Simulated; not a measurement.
# What CsPbF3 (Pm-3m) distorts into, part 2 of 2

Which phase does CsPbF3 (Pm-3m) fall into along its unstable mode, and how much energy does it gain?

DFT PBEsol, scalar-relativistic, plane waves, PAW; PAW set soft_1.

So far. Step 5 (Energy along the mode, all amplitudes (two of the runs …): The lowest of the steps tried is at 0.32 Å, 6.33 meV/atom below the parent; the bottom of the well need not coincide with a step. Step 7 (The new phase in its own primitive cell): The largest force component left is 0.015 meV/Å and the pressure is -0.002 GPa, within the tolerances set. The cell now holds 21.93 Å³/atom. The relaxed cell has a = 6.814, c = 16.366 Å (conventional setting).

## 8. Modes of the new phase

A relaxed structure may still be a saddle point, so its zone-centre modes are computed. The response to a homogeneous field gives the Born charges and the dielectric tensor.

input.yaml reads:

```yaml
crystal:
  lattice:
    - [3.4068035059, 1.9669189212, 5.4553640995]
    - [-3.4068035059, 1.9669189212, 5.4553640995]
    - [0.0, -3.9338378424, 5.4553640995]
  atoms:
    - { symbol: Cs, position: [0.75, 0.75, 0.75] }
    - { symbol: Cs, position: [0.25, 0.25, 0.25] }
    - { symbol: Pb, position: [0.5, 0.5, 0.5] }
    - { symbol: Pb, position: [0.0, 0.0, 0.0] }
    - { symbol: F, position: [0.75, 0.3087171409, 0.1912828591] }
    - { symbol: F, position: [0.25, 0.6912828591, 0.8087171409] }
    - { symbol: F, position: [0.1912828591, 0.75, 0.3087171409] }
    - { symbol: F, position: [0.8087171409, 0.25, 0.6912828591] }
    - { symbol: F, position: [0.6912828591, 0.8087171409, 0.25] }
    - { symbol: F, position: [0.3087171409, 0.1912828591, 0.75] }
kpoints:
  mp_grid: { grid: [6, 6, 6] }
hamiltonian:
  xc: pbesol
  pseudopotentials: { kind: paw, paw: { folder: soft_1 }, xc_functional: pbe }
scf:
  occupations: { method: fixed }
output:
  eigenvalues: true
phonons:
  method: dfpt
  dielectric: true
  rigid_motions: translations
```

On the command line:

```bash
$ dft run input.yaml --threads 4 --pin off --max-ram 10240MiB --backend cpu --events-out ev --progress --plain --runs-dir out
```

It took 8.4 min on 4 threads of Arm Neoverse V2, shared host; peak memory 5.3 GiB; 33 min of CPU time.

This step gave:

```
sum-rule residual before enforcement                    : 3.72e-5 eV/Å²
miss of the charge sum rule                             : 0.01395 e
estimated error of the dielectric tensor                : 0.01051
estimated error of the Born charges                     : 0.02020 e
point group                                             : -3m
highest optical mode at the zone centre (no LO-TO term) : 402.4 cm⁻¹
lowest optical zone-centre mode                         : -57.14 cm⁻¹
mean high-frequency dielectric constant                 : 3.053
largest Born charge (third of the trace)                : 3.263 e
top of the zone-centre spectrum with the field          : 402.4 cm⁻¹
```

Without the LO-TO term. Patterns of degenerate modes are one choice out of their space. Modes at Γ, with each element's share of the kinetic energy (negative means imaginary):

```
mode  frequency (cm⁻¹)  symmetry  Cs %  Pb %  F %
   1             -57.1       A2u     9     0   91
   2             -24.9        Eg    16     0   84
   3             -24.9        Eg    16     0   84
   4               0.0  acoustic    33    52   14
   5               0.0  acoustic    33    52   14
   6               0.0  acoustic    33    52   14
   7              33.6       A2g    95     0    5
   8              37.3        Eu    25     7   69
   9              37.3        Eu    25     7   69
  10              50.2       A2u    57    29   14
  11              65.3        Eg    83     0   17
  12              65.3        Eg    83     0   17
  13              65.6        Eu    24    26   50
  14              65.6        Eu    24    26   50
  15              82.8        Eu    18    11   71
  16              82.8        Eu    18    11   71
  17             100.3       A1u     0    68   32
  18             104.9       A1g     0     0  100
  19             113.5        Eu     0    84   16
  20             113.5        Eu     0    84   16
  21             125.1       A1u     0    32   68
  22             129.3       A2g     5     0   95
  23             146.8        Eu     0    19   81
  24             146.8        Eu     0    19   81
  25             149.6       A2u     0    19   81
  26             153.6        Eg     0     0  100
  27             153.6        Eg     0     0  100
  28             302.0        Eg     0     0  100
  29             302.0        Eg     0     0  100
  30             402.4       A2g     0     0  100
```

Displacements in mode 1 (-57.1 cm⁻¹), the largest set to 1:
```
Cs1  0.00  0.00  0.25
Cs2  0.00  0.00  0.25
Pb3  0.00  0.00  0.02
Pb4  0.00  0.00  0.02
F5  -0.87 -0.50 -0.64
F6  -0.87 -0.50 -0.64
F7   0.87 -0.50 -0.64
F8   0.87 -0.50 -0.64
F9   0.00  1.00 -0.64
F10  0.00  1.00 -0.64
```

Displacements in mode 30 (402.4 cm⁻¹), the largest set to 1:
```
Cs1  0.00  0.00  0.00
Cs2  0.00  0.00  0.00
Pb3  0.00  0.00  0.00
Pb4  0.00  0.00  0.00
F5   0.87  0.50 -0.70
F6  -0.87 -0.50  0.70
F7  -0.87  0.50 -0.70
F8   0.87 -0.50  0.70
F9   0.00  1.00  0.70
F10  0.00 -1.00 -0.70
```

Optical modes at the zone centre, without and with the macroscopic field of the longitudinal modes; each column is sorted by frequency, so a row need not hold one and the same mode. Modes with and without the field, by row:

```
rank among optical modes  no field (cm⁻¹)  q along (1, 0, 0) (cm⁻¹)  q along (0, 0, 1) (cm⁻¹)
                       1            -57.1                     -57.1                     -57.1
                       2            -24.9                     -24.9                     -24.9
                       3            -24.9                     -24.9                     -24.9
                       4             33.6                      33.6                      33.6
                       5             37.3                      37.3                      37.3
                       6             37.3                        43                      37.3
                       7             50.2                      50.2                      59.7
                       8             65.3                      65.3                      65.3
                       9             65.3                      65.3                      65.3
                      10             65.6                      65.6                      65.6
                      11             65.6                      67.6                      65.6
                      12             82.8                      82.8                      82.8
                      13             82.8                      82.9                      82.8
                      14            100.3                     100.3                     100.3
                      15            104.9                     104.9                     104.9
                      16            113.5                     113.5                     113.5
                      17            113.5                     115.7                     113.5
                      18            125.1                     125.1                     125.1
                      19            129.3                     129.3                     129.3
                      20            146.8                     146.8                     146.8
                      21            146.8                     149.6                     146.8
                      22            149.6                     153.6                     153.6
                      23            153.6                     153.6                     153.6
                      24            153.6                       302                       302
                      25              302                       302                       302
                      26              302                       334                       329
                      27            402.4                     402.4                     402.4
```

Born charge (rows field, columns displacement) (e), principal values of the symmetric part by kind of site:

```
atom  atoms with these values    low  middle   high   mean
 Cs1                        2   1.26    1.37   1.37   1.33
 Pb3                        2   3.14    3.32   3.32   3.26
  F5                        6  -3.02   -0.84  -0.73  -1.53
```

In full for F5:

```
-1.92 -0.62  0.91
-0.62 -1.20  0.52
 0.95  0.55 -1.47
```

High-frequency dielectric tensor:

```
3.06 0.00 0.00
0.00 3.06 0.00
0.00 0.00 3.04
```

Transverse modes; imaginary modes are left out. Infrared lines, with heights relative to the strongest:

```
position (cm⁻¹)  relative intensity
             34                 0.0
             37                 3.5
             50                 3.4
             65                 0.0
             66                 1.8
             83                 0.2
            100                 0.0
            105                 0.0
            114                 6.5
            125                 0.0
            129                 0.0
            147                 100
            150                  50
            154                 0.0
            302                 0.0
            402                 0.0
```

Before it was imposed, the acoustic sum rule was missed by 3.7e-5 eV/Å² and the charge sum rule by 0.014 e. Small misses are needed for a sound result but don't prove that mesh and cutoff are converged. The lowest optical mode is imaginary, 57.1i cm⁻¹, so the energy falls along it.

## 9. Summary of results

```yaml
unstable_mode_of_the_parent: q = (-0.5, -0.5, -0.5), 68i cm⁻¹
depth_at_the_lowest_point_sampled: 6.33 meV/atom
largest_atomic_shift_at_that_point: 0.32 Å
space_group_reached_within_0p01_a: R-3c
energy_gained_over_the_parent_first_relaxation_on_the_mesh_of_the_frozen_mode: 7.89 meV/atom
volume_per_atom_phase_reached: 21.9 Å³
gap_on_the_k_mesh_phase_reached: 2.75 eV
lowest_optical_zone_centre_mode_phase_reached: -57.1 cm⁻¹
highest_optical_mode_at_the_zone_centre_no_lo_to_term_phase_reached: 402 cm⁻¹
```

**Reading.** Along this mode the structure falls into R-3c, 7.89 meV/atom below the parent. At the parent's cell the well is 6.33 meV/atom deep on the steps tried, with its lowest point at a shift of 0.32 Å. Relaxing atoms and cell changes the gain by +1.56 meV/atom against the lowest step (energies at zero smearing). The new phase still has an imaginary mode at the zone centre of its cell, so it is a saddle point on the way to a lower structure. Of the 4 patterns followed to their end from this parent, this one ends 0.644 meV/atom above the lowest, Imma. Another end point lies within 1 meV/atom; how such a difference moves with mesh and cutoff was not tested. Each path keeps the symmetry of its pattern, so a lower phase may lie along a pattern not tried. Spin-orbit coupling is left out, which can matter for the heavy elements here. The PAW files were made for PBE and serve the other functionals too.

[Logs are printed without paths, hosts, clocks, repeated set-up lines and the standing remarks that a program may print on its own settings, such as how far it seeks lower states.]

[Hosts, paths, dates, database ids (printed as entryN), source tags and the programs' standing remarks are cut or masked in the printed files.]
